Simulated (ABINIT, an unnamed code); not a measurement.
## RbCl (Fm-3m): the LO frequency by hand

Wanted: the LO mode of RbCl (Fm-3m) from the TO mode and the field response.

Program: ABINIT 10.8.3. Level of theory: DFT LDA, scalar-relativistic, plane waves, PseudoDojo norm-conserving pseudopotentials. Results are calculated unless marked as measured.

The database entry behind the starting cell differs from later determinations by our own check (about 0.5 % short), so it need not match the best structure at ambient conditions.

**1. The relaxed structure**

It takes space group Fm-3m (No. 225, cubic). The conventional cell has a = 6.378 Å, b = 6.378 Å, c = 6.378 Å, α = 90.00°, β = 90.00°, γ = 90.00°. Nearest to Rb lie 6 Cl at 3.19 Å. Nearest to Cl lie 6 Rb at 3.19 Å. Farther neighbours and most contacts between anions are not listed.

Structure file:

```cif
data_structure
_symmetry_space_group_name_H-M 'P 1'
_symmetry_Int_Tables_number 1
_cell_length_a 4.5099
_cell_length_b 4.5099
_cell_length_c 4.5099
_cell_angle_alpha 60.000
_cell_angle_beta 60.000
_cell_angle_gamma 60.000
_cell_volume 64.86
loop_
_atom_site_label
_atom_site_type_symbol
_atom_site_fract_x
_atom_site_fract_y
_atom_site_fract_z
_atom_site_occupancy
Rb1 Rb 0.00000 0.00000 0.00000 1
Cl2 Cl 0.50000 0.50000 0.50000 1
```

This is the cell after its relaxation at this level of theory, not the database cell from which that began.

**2. What the response run gave**

A linear-response run on the relaxed cell, with the response to an electric field; only its zone-centre results are used. Cutoff 24 Ha, k mesh 4×4×4 with shifts.

Numbers of over 12 decimals in the logs are rounded to 6 here.

Log:

```text
[banners, grids, parts of the stress and lines that vanish by symmetry left out]
- input  file    -> dfpt_gamma.abi
- output file    -> dfpt_gamma.abo
- root for input  files -> dfpt_gammai
[...]
DATASET    1 : space group Fm -3 m (#225); Bravais cF (face-center cubic)
[...]
nfft =       64000          nkpt =         128
[...]
DATASET    2 : space group Fm -3 m (#225); Bravais cF (face-center cubic)
[...]
nfft =       64000          nkpt =         128
[...]
DATASET    3 : space group Fm -3 m (#225); Bravais cF (face-center cubic)
[...]
mpw =        2481          nfft =       64000          nkpt =         128
[...]
== DATASET  1 ==================================================================
[...]
cutoff_energies: {ecut:  24.0, pawecutdg:  -1.0, }
[...]
- 17.00000   7.00000  180309                  znucl, zion, pspdat
[...]
Perturbation : derivative vs k along direction   1
[...]
-ETOT  1  -12.669013766948     -1.267E+01 1.451E-01 0.000E+00
 ETOT  2  -12.703306866819     -3.429E-02 8.120E-04 0.000E+00
 ETOT  3  -12.703604938089     -2.981E-04 1.366E-05 0.000E+00
 ETOT  4  -12.703608036392     -3.098E-06 1.064E-07 0.000E+00
 ETOT  5  -12.703608070916     -3.452E-08 2.200E-09 0.000E+00
[...]
At SCF step   12   max residual=  9.96E-21 < tolwfr=  1.00E-20 =>converged.
[...]
Perturbation : derivative vs k along direction   2
[...]
-ETOT  1  -12.669013766744     -1.267E+01 1.451E-01 0.000E+00
[...]
At SCF step   12   max residual=  9.96E-21 < tolwfr=  1.00E-20 =>converged.
[...]
Perturbation : derivative vs k along direction   3
[...]
-ETOT  1  -12.669013766540     -1.267E+01 1.451E-01 0.000E+00
[...]
At SCF step   12   max residual=  9.96E-21 < tolwfr=  1.00E-20 =>converged.
[...]
1        1       1.3135408932    0.0000000000
     1        2       0.6567704466   -0.0000000000
     1        3       0.6567704466    0.0000000000
     2        1       0.6567704466   -0.0000000000
     2        2       1.3135408933   -0.0000000000
     2        3       0.6567704466   -0.0000000000
     3        1       0.6567704466    0.0000000000
     3        2       0.6567704466   -0.0000000000
     3        3       1.3135408933    0.0000000000
[...]
== DATASET  2 ==================================================================
[...]
cutoff_energies: {ecut:  24.0, pawecutdg:  -1.0, }
[...]
Perturbation : displacement of atom   1   along direction   1
[...]
1    4   1    4         2.5182208037        -0.0000000000
   1    4   2    4         0.0000000000        -0.0000000000
   1    4   3    4         0.0000000000        -0.0000000000
   2    4   1    4         0.0000000000        -0.0000000000
   2    4   2    4         2.5182208037        -0.0000000000
   2    4   3    4         0.0000000000        -0.0000000000
   3    4   1    4         0.0000000000        -0.0000000000
   3    4   2    4         0.0000000000        -0.0000000000
   3    4   3    4         2.5182208037        -0.0000000000
  Effective charges, in cartesian coordinates,
[...]
1    1   1    4         1.1584018726         0.0000000000
   2    1   1    4        -0.0000000000         0.0000000000
   3    1   1    4         0.0000000000         0.0000000000
   1    2   1    4        -1.1574495634         0.0000000000
   2    2   1    4         0.0000000000         0.0000000000
[...]
Effective charges, in cartesian coordinates,
[...]
2    4   1    2        -0.0000000000         0.0000000000
   3    4   1    2        -0.0000000000         0.0000000000
   1    4   2    2        -0.0000000000         0.0000000000
   2    4   2    2        -1.1574496312         0.0000000000
   3    4   2    2         0.0000000000         0.0000000000
   1    4   3    2         0.0000000000         0.0000000000
   2    4   3    2         0.0000000000         0.0000000000
   3    4   3    2        -1.1574496312         0.0000000000
  Phonon wavevector (reduced coordinates) :  0.00000  0.00000  0.00000
 Phonon energies in Hartree :
[...]
Phonon frequencies in cm-1    :
-  4.097271E-01  4.097272E-01  4.097276E-01  1.319182E+02  1.319182E+02
-  1.319182E+02
  Phonon at Gamma, with non-analyticity in the
[...]
Phonon energies in Hartree :
[...]
Phonon frequencies in cm-1    :
-  4.097271E-01  4.097272E-01  4.112553E-01  1.319182E+02  1.319182E+02
-  1.830751E+02
  Phonon at Gamma, with non-analyticity in the
[...]
Phonon energies in Hartree :
[...]
Phonon frequencies in cm-1    :
-  4.097271E-01  4.097276E-01  4.112550E-01  1.319182E+02  1.319182E+02
-  1.830751E+02
  Phonon at Gamma, with non-analyticity in the
[...]
Phonon energies in Hartree :
[...]
Phonon frequencies in cm-1    :
-  4.097272E-01  4.097276E-01  4.112549E-01  1.319182E+02  1.319182E+02
-  1.830751E+02
[...]
== DATASET  3 ==================================================================
[...]
cutoff_energies: {ecut:  24.0, pawecutdg:  -1.0, }
[...]
1          1       -0.000000000       -0.000000000       -0.000000000
[...]
1          2       -0.000000000       -0.000000000       -0.000000000
[...]
1          3       -0.000000000       -0.000000000       -0.000000000
[...]
2          1       -0.000000000       -0.000000000       -0.000000000
[...]
2          2       -0.000000000       -0.000000000       -0.000000000
[...]
2          3       -0.000000000       -0.000000000       -0.000000000
[...]
strten2     0.0000000000E+00  0.0000000000E+00  0.0000000000E+00
           strten3     0.0000000000E+00  0.0000000000E+00  0.0000000000E+00
================================================================================
```

```tsv
quantity	value
cell volume Ω (Å³)	64.861
mass of Rb (u)	85.468
mass of Cl (u)	35.450
Born charge of Rb, raw (e)	1.158
Born charge of Cl, raw (e)	-1.157
ε∞	2.518
ω(TO) after the sum rule (cm⁻¹)	131.9
```

**3. The calculation**

The charges must sum to zero over the cell; taking off their mean, 0.001 e, leaves Z* = 1.158 e on Rb. In the polar mode Rb moves against Cl, so the reduced mass is μ = 85.47 × 35.45 / 120.92 = 25.057 u.

A longitudinal wave builds up a field that adds to the restoring force: ω(LO)² = ω(TO)² + 4π Z*² / (μ Ω ε∞), in Hartree atomic units. With μ = 45676 electron masses and Ω = 437.70 bohr³ the second term is 3.3465e-07 Ha², or 16120 cm⁻² (1 Ha = 219474.6 cm⁻¹).

So ω(LO) = √(17403 + 16120) = 183.1 cm⁻¹, and by the Lyddane-Sachs-Teller relation ε₀ = ε∞ (ω(LO)/ω(TO))² = 4.85.

**4. Check against the program**

The analysis program adds the same non-analytic term to the full matrix.

Log:

```text
[banners, grids, parts of the stress and lines that vanish by symmetry left out]
-outvars_anaddb: echo values of input variables ----------------------

 Flags :
[...]
Dielectric Tensor and Effective Charges
[...]
Effective charge tensors after
[...]
1          1       -0.000000000       -0.000000000       -0.000000000
[...]
1          2       -0.000000000       -0.000000000       -0.000000000
[...]
1          3       -0.000000000       -0.000000000       -0.000000000
[...]
2          1       -0.000000000       -0.000000000       -0.000000000
[...]
2          2       -0.000000000       -0.000000000       -0.000000000
[...]
2          3       -0.000000000       -0.000000000       -0.000000000
[...]
Phonon wavevector (reduced coordinates) :  0.00000  0.00000  0.00000
 Phonon energies in Hartree :
[...]
Phonon energies in meV     :
-  0.000000E+00  0.000000E+00  0.000000E+00  1.635560E+01  1.635560E+01
-  1.635560E+01
 Phonon frequencies in cm-1    :
-  0.000000E+00  0.000000E+00  0.000000E+00  1.319168E+02  1.319168E+02
-  1.319168E+02
 Phonon frequencies in Thz     :
-  0.000000E+00  0.000000E+00  0.000000E+00  3.954767E+00  3.954767E+00
-  3.954767E+00
 Phonon energies in Kelvin  :
-  0.000000E+00  0.000000E+00  0.000000E+00  1.897989E+02  1.897989E+02
-  1.897989E+02
[...]
-  1  0.00000000E+00  0.00000000E+00 -2.12995298E-03
-     0.00000000E+00  0.00000000E+00  0.00000000E+00
-  2  0.00000000E+00  0.00000000E+00 -2.12995240E-03
-     0.00000000E+00  0.00000000E+00  0.00000000E+00
[...]
-  1  0.00000000E+00 -2.12995298E-03  0.00000000E+00
-     0.00000000E+00  0.00000000E+00  0.00000000E+00
-  2  0.00000000E+00 -2.12995240E-03  0.00000000E+00
-     0.00000000E+00  0.00000000E+00  0.00000000E+00
[...]
-  1  2.12995298E-03  0.00000000E+00  0.00000000E+00
-     0.00000000E+00  0.00000000E+00  0.00000000E+00
-  2  2.12995240E-03  0.00000000E+00  0.00000000E+00
-     0.00000000E+00  0.00000000E+00  0.00000000E+00
[...]
-  1  0.00000000E+00  0.00000000E+00  1.37180788E-03
-     0.00000000E+00  0.00000000E+00  0.00000000E+00
-  2  0.00000000E+00  0.00000000E+00 -3.30709463E-03
-     0.00000000E+00  0.00000000E+00  0.00000000E+00
[...]
-  1  0.00000000E+00 -1.37180788E-03  0.00000000E+00
-     0.00000000E+00  0.00000000E+00  0.00000000E+00
-  2 -1.13112180E-07  3.30709462E-03  0.00000000E+00
-     0.00000000E+00  0.00000000E+00  0.00000000E+00
[...]
-  1  1.37180788E-03  0.00000000E+00  0.00000000E+00
-     0.00000000E+00  0.00000000E+00  0.00000000E+00
-  2 -3.30709462E-03 -1.13112120E-07  0.00000000E+00
[...]
-  2.270015E+01
 Phonon frequencies in cm-1    :
-  0.000000E+00  0.000000E+00  0.000000E+00  1.319168E+02  1.319168E+02
-  1.830890E+02
 Phonon frequencies in Thz     :
-  0.000000E+00  0.000000E+00  0.000000E+00  3.954767E+00  3.954767E+00
-  5.488872E+00
 Phonon energies in Kelvin  :
-  0.000000E+00  0.000000E+00  0.000000E+00  1.897989E+02  1.897989E+02
-  2.634243E+02
[...]
-  1  0.00000000E+00  0.00000000E+00 -2.12995298E-03
[...]
-  2  0.00000000E+00  0.00000000E+00 -2.12995240E-03
[...]
Phonon at Gamma, with non-analyticity in the
[...]
Phonon energies in Hartree :
[...]
Phonon energies in meV     :
-  0.000000E+00  0.000000E+00  0.000000E+00  1.635560E+01  1.635560E+01
-  2.270015E+01
 Phonon frequencies in cm-1    :
-  0.000000E+00  0.000000E+00  0.000000E+00  1.319168E+02  1.319168E+02
-  1.830890E+02
 Phonon frequencies in Thz     :
-  0.000000E+00  0.000000E+00  0.000000E+00  3.954767E+00  3.954767E+00
-  5.488872E+00
 Phonon energies in Kelvin  :
-  0.000000E+00  0.000000E+00  0.000000E+00  1.897989E+02  1.897989E+02
-  2.634243E+02
[...]
Phonon at Gamma, with non-analyticity in the
[...]
Phonon energies in Hartree :
[...]
Phonon energies in meV     :
-  0.000000E+00  0.000000E+00  0.000000E+00  1.635560E+01  1.635560E+01
-  2.270015E+01
 Phonon frequencies in cm-1    :
-  0.000000E+00  0.000000E+00  0.000000E+00  1.319168E+02  1.319168E+02
-  1.830890E+02
 Phonon frequencies in Thz     :
-  0.000000E+00  0.000000E+00  0.000000E+00  3.954767E+00  3.954767E+00
-  5.488872E+00
 Phonon energies in Kelvin  :
-  0.000000E+00  0.000000E+00  0.000000E+00  1.897989E+02  1.897989E+02
-  2.634243E+02
[...]
-  1  3.46080276E-07 -2.12995266E-03 -1.07438637E-06
[...]
-  2  3.45986384E-07 -2.12995217E-03 -1.07447987E-06
[...]
-  1  2.12995291E-03  3.45894161E-07  2.59983032E-07
[...]
-  2  2.12995242E-03  3.45987858E-07  2.60076752E-07
[...]
-  1  1.52589286E-04  8.84676642E-04 -1.03726593E-03
[...]
-  2 -3.67855599E-04 -2.13273988E-03  2.50059548E-03
[...]
-  1  1.10963406E-03 -6.86963228E-04 -4.22670832E-04
[...]
-  2 -2.67505741E-03  1.65610100E-03  1.01895641E-03
[...]
-         0.000000000       0.000000000       0.000000000
-         0.000000000       0.000000000       0.000000000
[...]
-         0.000000000       0.000000000       0.000000000
-         0.000000000       0.000000000       0.000000000
-         0.000000000       0.000000000       0.000000000
[...]
-         0.000000000       0.000000000       0.000000000
-         0.000000000       0.000000000       0.000000000
-         0.000000000       0.000000000       0.000000000
[...]
Direction                     Dielectric constant
[...]
0.00000   0.00000   1.00000      4.85085276
   1.00000   1.00000   1.00000      4.85085276
-
```

```tsv
quantity	by hand	program
ω(LO) (cm⁻¹)	183.1	183.1
ε₀	4.85	4.85
```

**5. What came out**

* TO mode: 131.9 cm⁻¹
* LO mode: 183.1 cm⁻¹
* static dielectric constant: 4.851

In words: The LO mode of RbCl (Fm-3m) lies at 183 cm⁻¹, 51 cm⁻¹ above the TO mode; the formula meets the program within 0.1 cm⁻¹, as it must for a cubic crystal with one polar mode. ω(LO)² − ω(TO)² goes with Z*²/ε∞: an error of 5 % in ε∞ would move the LO mode by 2.1 cm⁻¹, and semilocal functionals tend to overestimate ε∞. These are harmonic values at zero temperature, at the volume of this functional, for the structure held cubic; stability elsewhere in the zone is no part of this calculation.

Measured cost of this study's runs, whether or not they are used above (ABINIT, LDA, RbCl, 2 atoms, k-mesh 4×4×4, cutoff 24 Ha), on shared hosts:

| run | hardware | wall time |
| --- | --- | --- |
| single point | 2 MPI ranks of Arm Neoverse N1 | 11 s |
| zone-centre linear response | 2 MPI ranks of Arm Neoverse N1 | 11 min |
| zone-centre analysis | 1 thread of Arm Neoverse N1 | 1.6 s |

Each time is that of one step. Some steps read the files of earlier runs, which need not all be listed here.

[Host names and launcher messages were left out of these logs when they were recorded.]

[Logs are printed without paths, hosts, clocks, repeated set-up lines and the standing remarks that a program may print on its own settings, such as how far it seeks lower states.]

[Hosts, paths, dates, database ids (printed as entryN), source tags and the programs' standing remarks are cut or masked in the printed files.]
